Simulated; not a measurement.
**Dielectric function and optical constants of BaTe**

Aim: the dielectric function of BaTe, and the optical constants that follow from it. The cell comes from an older database entry, whose edges can differ from later determinations, mostly by under a per cent.

Main program and level: unnamed code; DFT, PBE, plane-wave PAW, default files, scalar-relativistic, independent-particle optical response without local fields.

The database entry behind the starting cell differs from later determinations by our own check (about 2.5 % short), so it need not match the best structure at ambient conditions.

### Step 1. The structure

The structure is cubic, space group Fm-3m (No. 225). The conventional cell has a = 6.820 Å, b = 6.820 Å, c = 6.820 Å, α = 90.00°, β = 90.00°, γ = 90.00°. Ba has 6 Te at 3.41 Å nearest. Nearest to Te lie 6 Ba at 3.41 Å. Farther neighbours and most contacts between anions are not listed.

### Step 2. Ground state and bands

The self-consistent density comes first; it also tells whether there is a gap, which decides the occupations and the need for a Drude term.

This step: DFT, PBE, plane-wave PAW, default files, scalar-relativistic, ground state.

File input.yaml:

```yaml
crystal:
  lattice:
    - [0.0, 3.41, 3.41]
    - [3.41, 0.0, 3.41]
    - [3.41, 3.41, 0.0]
  atoms:
    - { symbol: Ba, position: [0.0, 0.0, 0.0] }
    - { symbol: Te, position: [0.5, 0.5, 0.5] }
kpoints:
  mp_grid: { grid: [6, 6, 6] }
  band_path:
    path:
      - [[0.0, 0.0, 0.0], [0.5, 0.0, 0.5], [0.5, 0.25, 0.75], [0.375, 0.375, 0.75], [0.0, 0.0, 0.0], [0.5, 0.5, 0.5], [0.625, 0.25, 0.625], [0.5, 0.25, 0.75], [0.5, 0.5, 0.5], [0.375, 0.375, 0.75]]
      - [[0.625, 0.25, 0.625], [0.5, 0.0, 0.5]]
    npoints: 6
scf:
  occupations: { method: fermi_dirac, width: 0.05 }
  n_extra_bands: 6
hamiltonian:
  xc: pbe
  pseudopotentials: { kind: paw }
output:
  forces: true
  stress: true
  populations: true
  write_bands: true
  write_density: true
  write_potential: true
  elf: true
  volumetric_format: npy
```

The run is started by

```
> dft run input.yaml --threads 4 --pin off --max-ram 8192MiB --backend cpu --events-out ev --progress --plain --runs-dir out
```

Numbers of over 12 decimals in the logs are rounded to 6 here.

The log of the run:

```text
scf.n_extra_bands = 6 over 13 filled bands (N_el = 26.0): the run solves 19 bands
Engine: dft, x86_64-unknown-linux-gnu
Pseudopotentials: kind: paw
Pseudopotential: Ba, paw, valence charge 10, recommended cutoff 420 eV (normal), Ba.paw
Pseudopotential: Te, paw, valence charge 16, recommended cutoff 420 eV (normal), Te.paw
Functional definition: PBE
  parameter kappa = 0.804
  parameter beta = 0.066725
  exchange = pbe_x(kappa = kappa, mu = beta*pi^2/3)
  correlation = pbe_c(beta = beta)
Crystal: 2 atoms, lattice volume = 79.304 Å³
Basis set: ecut = 420 eV, 1471 PW (Γ), exchange–correlation on 72×72×72 points (8 copies of the dense FFT grid, shifted against one another)
Bands: 19, of which v1, the nominal top of the filled ones, is band 13 counted from 1 (12 counted from 0)
Symmetry: 48 space group operations
Space group: Fm-3m (ITA 225), of the structure as read, at distance tolerance 4.3e-5 Å
k-points: 16 of 216
Non-local potential: Ba, projectors of the file, l = 0: 3, l = 1: 2, l = 2: 2, l = 3: 2
Non-local potential: Te, projectors of the file, l = 0: 2, l = 1: 2, l = 2: 2, l = 3: 2
PAW form: soft (Blöchl's): semilocal exchange-correlation on the pseudo side does not see the compensation charge
PAW one-centre angular grid: Ba, 194 points (default); XC on 64 Gauss nodes
PAW one-centre angular grid: Te, 590 points (default); XC on 64 Gauss nodes
Initial density: superposition of atomic densities (neutral atoms: chi_scale 0, normalization atom), corrected by the library's trained network
Initial wavefunctions: pseudopotential atomic-orbital guess
Functional: x = pbe(κ = 0.804, μ = 0.219515), c = pbe(β = 0.066725)
SCF iter   1: F=—  HF=-12933.042594 eV  |F-HF|=—  |Δ(HF+E_count)|=         —  Δρ=7.62e-4  dr2=1.18e-3  ethr=1.77e-3  ⟨swp⟩=10.4  Hψ=2072  notcnv=0  defer=2
preconditioner: auto → none  [insulator: Δε(μ)=1.403 eV  Ē_g=11.965 eV  σ=0.050 eV  W_gap=1.00  n_scr=14 (ndim 8)  ℏωp=15.6 eV  f_vac=0.005  D(μ)=0.00/eV (n_scr^D=0)  ε∞_Penn≈2.7]
SCF iter   2: F=—  HF=-12933.041831 eV  |F-HF|=—  |Δ(HF+E_count)|=   7.63e-4  Δρ=2.15e-4  dr2=3.26e-5  ethr=4.54e-6  ⟨swp⟩=2.2  Hψ=658  notcnv=0  defer=9
SCF iter   3: F=—  HF=-12933.041867 eV  |F-HF|=—  |Δ(HF+E_count)|=   3.64e-5  Δρ=8.96e-5  dr2=4.11e-6  ethr=1.25e-7  ⟨swp⟩=2.2  Hψ=427  notcnv=0  defer=9
SCF iter   4: F=—  HF=-12933.041879 eV  |F-HF|=—  |Δ(HF+E_count)|=   1.12e-5  Δρ=1.93e-5  dr2=1.34e-7  ethr=1.58e-8  ⟨swp⟩=2.0  Hψ=405  notcnv=0  defer=9
iter 5 did not close the SCF: its close was put off for the readings that it lacked (scf_convergence_deferred on its scf_iter line)
SCF iter   5: F=-12933.041879 eV  HF=-12933.041879 eV  |F-HF|=4.88e-9  |Δ(HF+E_count)|=   5.49e-7  Δρ=1.85e-6  dr2=1.97e-9  ethr=5.14e-10  ⟨swp⟩=2.0  Hψ=435  notcnv=0  defer=9
SCF iter   6: F=-12933.041879 eV  HF=-12933.041879 eV  |F-HF|=1.26e-10  |Δ(HF+E_count)|=   5.48e-9  Δρ=2.98e-7  dr2=2.53e-11  ethr=7.59e-12  ⟨swp⟩=11.0  Hψ=2241  notcnv=0
SCF 1 converged in 6 iterations: F = -12933.041879 eV  dr2 = 2.53e-11
  greatest PAW one-centre occupation: 0.998 electrons in one spin orbital (limit 2), on the Te atom at site 1 (counted from 0), in its partial waves of l = 2
NSCF: frozen V_eff on 62 k-points
SCF converged after 6 iterations
Free energy (F): -12933.041879 eV
Harris-Foulkes:  -12933.041879 eV  (|F-HF|=1.26e-10)
Internal energy: -12933.041879 eV  (E = F + TS)
E sigma→0 (E₀):  -12933.041879 eV
Entropy (-TS):   -0.000000 eV (-0.000 meV/atom)
Fermi energy:    7.947800 eV
--- Per-component energies (eV) ---
  E_band       = -311.754605
  E_kinetic    = 351.760864
  E_local      = -1764.003939  (includes V_loc(G=0)·N_el)
  E_nonlocal   = -252.606257
  E_hartree    = 1006.118541
  E_xc         = -294.194084
  E_vxc        = -242.209417  (∫ρ·V_xc dr)
  E_paw        = -9888.868720  (= ΣΔE_a)
  E_vpaw       = -416.932779  (= ΣTr[D̂ρ^β])
  E_aug_tail   = -0.000206  (compensation charges beyond the density's cutoff)
  E_ewald      = -2091.248078
  E_smearing   = -0.000000  (= −TS)
  E_closure    = 0.000000  (closes the sum)
  Σ components = -12933.041879   (vs F -12933.041879, Δ=0.00e0)
--- Forces (eV/Å), atoms counted from 1 ---
  atom   1  Ba    -0.00000000     0.00000000     0.00000000
  atom   2  Te     0.00000000    -0.00000000     0.00000000
  max |Σ_I F_I| component: 3.29e-29 eV/Å
--- Stress (GPa, compression-positive) ---
        3.814645      -0.000000      -0.000000
       -0.000000       3.814645      -0.000000
       -0.000000      -0.000000       3.814645
  P = ⅓ Tr σ = 3.8146 GPa (38.146 kbar)
--- Band table (eV; the first three rows and the last of 16) ---
  k-point 0: bands = [... 9 lower, -2.4259, 7.2320, 7.2320, 7.2320, 10.1957, 10.1957, 10.1957, 10.5461, ... 2 higher]
  k-point 1: bands = [... 9 lower, -2.1529, 6.3955, 6.8211, 6.8211, 10.2507, 10.5491, 10.5491, 11.6390, ... 2 higher]
  k-point 2: bands = [... 9 lower, -1.6692, 5.2963, 6.2406, 6.2406, 10.6808, 11.4708, 11.4708, 13.0208, ... 2 higher]
  k-point 15: bands = [... 9 lower, -1.9783, 6.0902, 6.2171, 6.5035, 9.7659, 11.8868, 12.2437, 12.9151, ... 2 higher]
--- Löwdin populations: 2 sites ---
  site symbol       q [e]
     0     Ba      8.4446
     1     Te     17.2603
  spilling = 0.011350 (of n_electrons = 26.000000)
```

The job ended after 0.95 s (4 threads of Intel Xeon Platinum 8488C (Sapphire Rapids), shared host; peak memory 0.44 GiB).

Reading the cycles: dr2 is the Hartree energy of the density residual (eV), the measure of convergence; HF is the Harris–Foulkes estimate of the energy, which meets the free energy F at convergence.

Read-outs, printed or worked out from the files:

```
free energy                  : -12933.0419 eV
Fermi energy                 : 7.948 eV
gap by band count            : 1.428 eV
electrons                    : 26
symmetry operations          : 48
pressure                     : 3.815 GPa
volume                       : 79.30 Å³
gap on the path              : 1.428 eV
least direct gap on the path : 1.769 eV
```

There is a gap, 1.43 eV on the path, so no carriers' term is needed. The cell is left with a pressure of 3.8 GPa, as it stands unrelaxed at this level.

The electronic bands at the labelled points (eV, zero at the Fermi level; v1 is the highest filled band, c1 the lowest empty one):

| point | v4 | v3 | v2 | v1 | c1 | c2 | c3 | c4 |
| --- | --- | --- | --- | --- | --- | --- | --- | --- |
| Γ | -10.37 | -0.72 | -0.72 | -0.72 | 2.25 | 2.25 | 2.25 | 2.60 |
| halfway | -9.95 | -2.32 | -1.01 | -1.01 | 1.30 | 3.37 | 3.38 | 3.99 |
| X | -10.15 | -1.78 | -1.06 | -1.06 | 0.71 | 3.94 | 4.38 | 5.35 |
| halfway | -10.00 | -1.76 | -1.62 | -1.32 | 1.39 | 4.21 | 4.47 | 5.08 |
| W | -9.85 | -2.08 | -1.63 | -1.63 | 2.83 | 2.83 | 4.42 | 4.80 |
| halfway | -9.86 | -2.05 | -1.71 | -1.54 | 2.13 | 3.69 | 4.61 | 4.88 |
| K | -9.87 | -2.03 | -1.73 | -1.51 | 1.84 | 4.46 | 4.66 | 4.82 |
| halfway | -9.76 | -2.44 | -1.71 | -1.26 | 2.65 | 2.94 | 3.43 | 3.99 |
| Γ | -10.37 | -0.72 | -0.72 | -0.72 | 2.25 | 2.25 | 2.25 | 2.60 |
| halfway | -9.85 | -2.15 | -1.44 | -1.44 | 2.44 | 3.00 | 3.00 | 4.58 |
| L | -9.39 | -3.09 | -1.94 | -1.94 | 3.52 | 4.32 | 4.43 | 4.43 |
| halfway | -9.57 | -2.73 | -1.81 | -1.80 | 2.92 | 3.87 | 4.35 | 5.13 |
| U | -9.87 | -2.03 | -1.73 | -1.51 | 1.84 | 4.46 | 4.66 | 4.82 |
| halfway | -9.86 | -2.05 | -1.71 | -1.54 | 2.13 | 3.69 | 4.61 | 4.88 |
| W | -9.85 | -2.08 | -1.63 | -1.63 | 2.83 | 2.83 | 4.42 | 4.80 |
| halfway | -9.62 | -2.63 | -1.77 | -1.77 | 3.03 | 3.34 | 4.78 | 5.04 |
| L | -9.39 | -3.09 | -1.94 | -1.94 | 3.52 | 4.32 | 4.43 | 4.43 |
| halfway | -9.57 | -2.73 | -1.81 | -1.80 | 2.92 | 3.87 | 4.35 | 5.13 |
| K | -9.87 | -2.03 | -1.73 | -1.51 | 1.84 | 4.46 | 4.66 | 4.82 |
| jump to U | -9.87 | -2.03 | -1.73 | -1.51 | 1.84 | 4.46 | 4.66 | 4.82 |
| halfway | -10.06 | -1.77 | -1.41 | -1.20 | 1.06 | 4.29 | 4.78 | 5.09 |
| X | -10.15 | -1.78 | -1.06 | -1.06 | 0.71 | 3.94 | 4.38 | 5.35 |

The electronic bands as a text plot (rows in eV, shown from -8.7 to 3.0 only):

```
    2.7 |++           +   +  +++++++++ +    ++    +++      ++
    2.2 |++          + +       ++++++++       +  +
    1.7 |  ++       +   ++                     ++            ++
    1.3 |    +     +                                           +
    0.8 |     +++++                                             +
    0.3 |
   -0.2 |
   -0.7 |****                   ****
   -1.2 | *  *******         ***** ***                        ***
   -1.7 |        ***************    *****  ************   *******
   -2.2 |  ******    *****            *  **   *******  ***   *
   -2.6 |                 *****        *    **       **    **
   -3.1 |                               ****           ****
   -3.6 |
   -4.1 |
   -4.6 |
   -5.1 |
   -5.6 |
   -6.0 |
   -6.5 |
   -7.0 |
   -7.5 |
   -8.0 |
   -8.5 |
         Γ       X    W  K        Γ      L     U  W     L   K|U X
```

Electrostatic potential energy in the ac plane of the conventional cell at fractional y = 0.000, with atoms of Ba and Te within 0.2 Å of it. With pseudopotentials it is smooth inside the atoms' cores, unlike the true potential.

Ten even steps from '_' (-34 eV) to '@' (31 eV), each cell a mean:
```
____::==****++==%%@@@@++==****++--____
__..--++******====**++--++******==::__
----++********++======++********++==--
++++********************************++
**************************************
****************++++++****************
====**********++==----==++********++==
**====******++--..____::==******++--++
@@##--++****==..________--++****==++@@
@@%%==++****==..________--++****==**@@
@@**--++****++::______..==++****====%%
==--++******++==::....--++******++====
++++**********++++====++************++
**************************************
**************************************
==++++**********++++++************++==
..::==++******++--==--==********++--::
____::++****++--**%%##====****++--..__
____..==****++==@@@@@@**==****++--____
```

ELF in the ac plane of the conventional cell at fractional y = 0.000, with atoms of Ba and Te within 0.2 Å of it. It is the smooth field of the valence electrons, not physical close to the nuclei.

Ten even steps from '_' (0.04) to '@' (0.84), each cell a mean:
```
..**@@**..++##++..____--**##::--@@%%::
%%@@@@==..++%%**==::--++####::::##@@%%
@@%%++..__==%%%%##****##%%**..__--##@@
==::..____::++##########**==______::--
::::::..____..::::::::::..______..::::
######++::____..::----::______==**####
**##%%##==__..++%%@@@@##--__..**%%##**
--==**%%==..==@@@@%%@@@@##::::####++--
__..++##++..**@@**..--@@@@--::##**--__
__..++##++::##@@==__..%%@@--::##**::__
..--**##++..**@@%%==**@@%%::::####==..
++**##%%==__--%%@@@@@@@@++..::##%%**++
####%%##--____--**##**==..__..++%%%%##
++++==--..______..::....______::==++++
::..______..--==++++++====::______....
**++--____--##%%######%%##++..__..==**
@@@@##--__==%%##**++++**%%##::..++@@@@
++%%@@++..++##**--....==####::::%%@@**
__++@@**::++##++..____--**##::==@@%%..
```

(Part 1 of 2 ends here.)

[Logs are printed without paths, hosts, clocks, repeated set-up lines and the standing remarks that a program may print on its own settings, such as how far it seeks lower states.]

[Hosts, paths, dates, database ids (printed as entryN), source tags and the programs' standing remarks are cut or masked in the printed files.]
